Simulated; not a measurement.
# Angle-resolved view of the (100) face of PbF2 (slab Pb5F12)

How far below the vacuum do the levels of the (100) face of PbF2 (slab Pb5F12) lie, and where along the normal do they sit?

Method: DFT, PBE, plane-wave PAW, default files, scalar-relativistic, in the first sound run; inputs show where later runs differ.

Report form: the programs' logs are mostly left out.

The database entry behind the starting cell differs from later determinations by our own check (0.1 to 0.3 % short, probably kX units), so it need not match the best structure at ambient conditions.

### 1. The starting structure

Symmetry: Fm-3m, No. 225, cubic system. The conventional cell has a = 5.927 Å, b = 5.927 Å, c = 5.927 Å, α = 90.00°, β = 90.00°, γ = 90.00°. Nearest to Pb lie 8 F at 2.57 Å. Nearest to F lie 4 Pb at 2.57 Å. Farther neighbours and most contacts between anions are not listed.

Coordinates:

```cif
data_structure
_symmetry_space_group_name_H-M 'Fm-3m'
_symmetry_Int_Tables_number 225
_cell_length_a 5.9273
_cell_length_b 5.9273
_cell_length_c 5.9273
_cell_angle_alpha 90.000
_cell_angle_beta 90.000
_cell_angle_gamma 90.000
_cell_volume 208.25
loop_
_atom_site_label
_atom_site_type_symbol
_atom_site_symmetry_multiplicity
_atom_site_Wyckoff_symbol
_atom_site_fract_x
_atom_site_fract_y
_atom_site_fract_z
_atom_site_occupancy
Pb1 Pb 4 a 0.00000 0.00000 0.00000 1
F1 F 8 c 0.25000 0.25000 0.75000 1
```

### 2. The crystal that the slab is cut from

The crystal itself, as given and without relaxation, is the reference for what the surface changes.

input.yaml reads:

```yaml
crystal:
  lattice:
    - [0.0, 2.96366, 2.96366]
    - [2.96366, 0.0, 2.96366]
    - [2.96366, 2.96366, 0.0]
  atoms:
    - { symbol: Pb, position: [0.0, 0.0, 0.0] }
    - { symbol: F, position: [0.75, 0.75, 0.75] }
    - { symbol: F, position: [0.25, 0.25, 0.25] }
kpoints:
  mp_grid: { grid: [8, 8, 8] }
scf:
  occupations: { method: fermi_dirac, width: 0.02 }
  n_extra_bands: 12
hamiltonian:
  xc: pbe
  pseudopotentials: { kind: paw }
output:
  forces: true
  stress: true
  dos:
    projected: true
    de: 0.05
    e_range: [-30, 12]
    nscf_kmesh: { grid: [12, 12, 12] }
```

Command:

```bash
dft run input.yaml --threads 4 --pin off --max-ram 14336MiB --backend cpu --events-out ev --progress --plain --runs-dir out
```

The job ended after 1.7 s (4 threads of Arm Neoverse V1, shared host; peak memory 0.33 GiB).

This step gave:

- free energy: -13524.6958 eV
- Fermi energy: 7.262 eV
- symmetry operations: 48
- pressure: 2.684 GPa
- gap on the k-mesh: 4.419 eV
- zero of energy: valence-band maximum
- share of occupied states in no projected shell: 0.0027 of the occupied states in the window

The DOS has structure finer than the step of the table below, so its rows give means over 2 eV, whole bins alone (the curve runs from -22.6 to 14.2 eV). Peaks (eV: height): total -20.8: 14.9, -14.4: 75.3, -1.7: 9.71; F 2p -6.3: 1.16, -2.8: 5.05, -1.7: 9.59, -0.1: 4.73; Pb 6s -6.3: 2.10, -0.1: 2.37; Pb 6p -20.8: 0.921, 5.2: 2.69, 7.2: 3.42, 7.7: 6.25; F 2s -20.8: 13.8.

The DOS by E, zero at the valence-band maximum; means over each step; values in states/eV/cell:

```tsv
E (eV)	total	F 2p	Pb 6s	Pb 6p	F 2s	Pb 5d
-20	1.90	5.6e-4	0.0106	0.0958	1.78	0.0167
-18	0	0	0	0	0	0
-16	0	0	0	0	0	0
-14	5.00	0.0187	1.2e-4	8.3e-4	0.0168	4.96
-12	0	0	0	0	0	0
-10	0	0	0	0	0	0
-8	0	0	0	0	0	0
-6	0.984	0.310	0.650	0.00527	0.0171	5.3e-4
-4	1.23	1.02	0.0138	0.182	0.00648	0.00358
-2	3.87	3.65	0.0131	0.155	0.00805	0.0142
0	0.923	0.626	0.279	0.00679	0.00406	4.2e-4
2	0	0	0	0	0	0
4	0.140	0.00525	0.00315	0.116	0.0120	0
6	1.28	0.147	0.0224	1.03	0.0613	6.7e-4
8	1.58	0.180	7.3e-4	1.36	0.00529	1.3e-4
10	0.497	0.00233	8.2e-4	0.00407	1.7e-4	0
12	0.500	0.00174	5.4e-4	7.9e-4	1.6e-4	0
```

Simulated valence spectra by photon energy, shown to 13 eV, since a deeper line would dwarf them at some energies; the 100 % can be that line's tail at the edge; this run's widths, added to any smearing of the DOS itself: Gaussian 0.6 eV, Lorentzian 0.1 eV. Intensity against binding energy, zero at the valence-band maximum; values in % of the maximum within 13 eV:

```tsv
binding energy (eV)	21.2 eV	100 eV	1486.7 eV	5950 eV	9251.7 eV
-1.0	0.634	0.624	1.48	0.969	0.876
-0.5	3.49	3.34	8.12	6.57	6.42
0.0	23.7	22.6	55.3	46.3	45.8
0.5	19.1	18.3	41.3	32.2	31.5
1.0	12.7	12.5	18.9	9.67	8.92
1.5	63.2	63.2	63.0	10.8	7.06
2.0	94.6	94.3	96.2	17.3	11.1
2.5	68.4	66.6	76.1	20.9	15.6
3.0	70.6	67.1	83.8	29.2	23.1
3.5	43.0	40.1	53.6	21.6	17.6
4.0	7.66	7.14	10.6	4.82	3.99
4.5	1.41	1.33	4.80	3.73	3.46
5.0	1.91	1.66	14.6	14.5	14.2
5.5	5.63	4.76	40.3	42.2	41.9
6.0	14.5	12.2	88.8	95.7	95.7
6.5	8.82	7.48	50.4	54.4	54.3
7.0	0.919	0.841	5.96	5.62	5.34
7.5	0.273	0.302	2.68	1.94	1.60
8.0	0.176	0.227	2.48	1.59	1.20
8.5	0.131	0.198	2.63	1.59	1.13
9.0	0.104	0.188	2.96	1.73	1.18
9.5	0.0852	0.191	3.47	2.00	1.33
10.0	0.0718	0.205	4.22	2.41	1.58
10.5	0.0616	0.233	5.30	3.01	1.96
11.0	0.0536	0.281	6.94	3.93	2.54
11.5	-	0.363	9.56	5.41	3.47
12.0	-	0.510	14.1	7.98	5.11
12.5	-	0.808	23.2	13.1	8.38
```

The spectra weight each projected shell by its atomic cross section (Dirac–Hartree–Slater) and angular factor, for unpolarised light with the analyser at 54.7° from the beam. Broadening, on top of any smearing of the DOS itself: a Gaussian of 0.6 eV and a Lorentzian of 0.1 eV plus 0 times the binding energy (full widths), Fermi edge at 20 K. Curves are cut 10 eV under the photon energy, above any shell that the free atom's threshold puts out of reach, or at the lower edge of the window: 11.2 eV at 21.2 eV, 22.6 eV at 100 eV, 22.6 eV at 1486.7 eV, 22.6 eV at 5950 eV and 22.6 eV at 9251.7 eV. Dipole terms alone, which is rough above 3 keV; no background, satellites or final-state effects.

Share of each shell in the spectrum's area (%), by photon energy:

```tsv
shell	21.2 eV	100 eV	1486.7 eV	5950 eV	9251.7 eV
Pb 6s	2.5	0.3	2.1	5.0	7.7
Pb 6p	2.9	0.1	0.6	1.2	1.7
Pb 5d	0.0	37.3	82.1	86.9	84.3
F 2s	0.0	11.4	12.1	6.5	6.0
F 2p	94.6	50.9	3.2	0.4	0.3
```

### 3. Relaxation

System of this step: Pb5F12. The cell holds 17 atoms: 12 F and 5 Pb. Cell: a = 4.191 Å, b = 5.927 Å, c = 27.818 Å, α = 90.0°, β = 90.0°, γ = 135.0°. It derives from PbF2. How the cell was made: not stoichiometric; both faces alike. Regions: L1, 2 atoms (2 F); L2, 1 atom (1 Pb); L3, 2 atoms (2 F); mid, 1 atom (1 Pb); rest, 11 atoms (3 Pb and 8 F). Vacuum lies along c.

Levels and vacuum steps follow bond lengths, so the atoms are relaxed first. 5 atoms are held to stand for the bulk.

input.yaml reads:

```yaml
crystal:
  lattice:
    - [4.1912481663, 0.0, 0.0]
    - [-4.1912481663, 4.1912481663, 0.0]
    - [0.0, 0.0, 27.8183]
  atoms:
    - { symbol: F, position: [0.5, 0.5, 0.766340862] }
    - { symbol: F, position: [0.5, 1.0, 0.766340862] }
    - { symbol: Pb, position: [1.0, 0.5, 0.71307269] }
    - { symbol: F, position: [0.5, 1.0, 0.659804517] }
    - { symbol: F, position: [0.5, 0.5, 0.659804517] }
    - { symbol: Pb, position: [1.0, 1.0, 0.606536345] }
    - { symbol: F, position: [0.5, 1.0, 0.553268172] }
    - { symbol: F, position: [0.5, 0.5, 0.553268172] }
    - { symbol: Pb, position: [1.0, 0.5, 0.5] }
    - { symbol: F, position: [0.5, 1.0, 0.446731828] }
    - { symbol: F, position: [0.5, 0.5, 0.446731828] }
    - { symbol: Pb, position: [1.0, 1.0, 0.393463655] }
    - { symbol: F, position: [0.5, 0.5, 0.340195483] }
    - { symbol: F, position: [0.5, 1.0, 0.340195483] }
    - { symbol: Pb, position: [1.0, 0.5, 0.28692731] }
    - { symbol: F, position: [0.5, 1.0, 0.233659138] }
    - { symbol: F, position: [0.5, 0.5, 0.233659138] }
kpoints:
  mp_grid: { grid: [10, 10, 1] }
scf:
  occupations: { method: fermi_dirac, width: 0.05 }
  n_extra_bands: 14
hamiltonian:
  xc: pbe
  pseudopotentials: { kind: paw }
output:
  forces: true
  write_potential: true
  volumetric_format: []
relax:
  f_tol: 0.03
  max_steps: 45
  constraints: [{ sites: [6, 7, 8, 9, 10] }]
```

Elapsed: 81 s, on 4 threads; peak memory 1.6 GiB; 5.3 min of CPU time.

Step by step:

```tsv
step	energy less that of the first step (eV)	largest force component (eV/Å)
1	0.0000	3.2122
2	-1.5723	1.5904
3	-2.1287	0.4202
4	-2.1623	0.0510
5	-2.1662	0.0152
```

Forces are held to the 16 operations that the run works with; a distortion that breaks them can't arise in this run.

The atoms that moved most (Å):

```tsv
atom	dx	dy	dz	length
F16	0.000	0.000	0.319	0.319
F17	0.000	0.000	0.319	0.319
F2	0.000	0.000	-0.319	0.319
F1	0.000	0.000	-0.319	0.319
Pb15	0.000	0.000	-0.235	0.235
Pb3	0.000	0.000	0.235	0.235
F5	0.000	0.000	0.064	0.064
F4	0.000	0.000	0.064	0.064
```

Numbers from this step:

* free energy: -69235.6867 eV
* energy at zero smearing: -69235.6693 eV
* smearing term TS: 0.03473 eV
* Fermi energy: -0.7034 eV
* symmetry operations: 16
* work function, upper face: 8.136 eV
* work function, lower face: 8.136 eV

The relaxation ends 127 meV an atom lower, with a largest force component of 0.015 eV/Å on the free atoms.

(Continued in part 2 of 2.)

[Logs are printed without paths, hosts, clocks, repeated set-up lines and the standing remarks that a program may print on its own settings, such as how far it seeks lower states.]

[Hosts, paths, dates, database ids (printed as entryN), source tags and the programs' standing remarks are cut or masked in the printed files.]

[Maps of the electrostatic potential energy from the program leave out the sawtooth potential of an applied field or a dipole correction, so their vacuum need not be flat; work functions include it.]
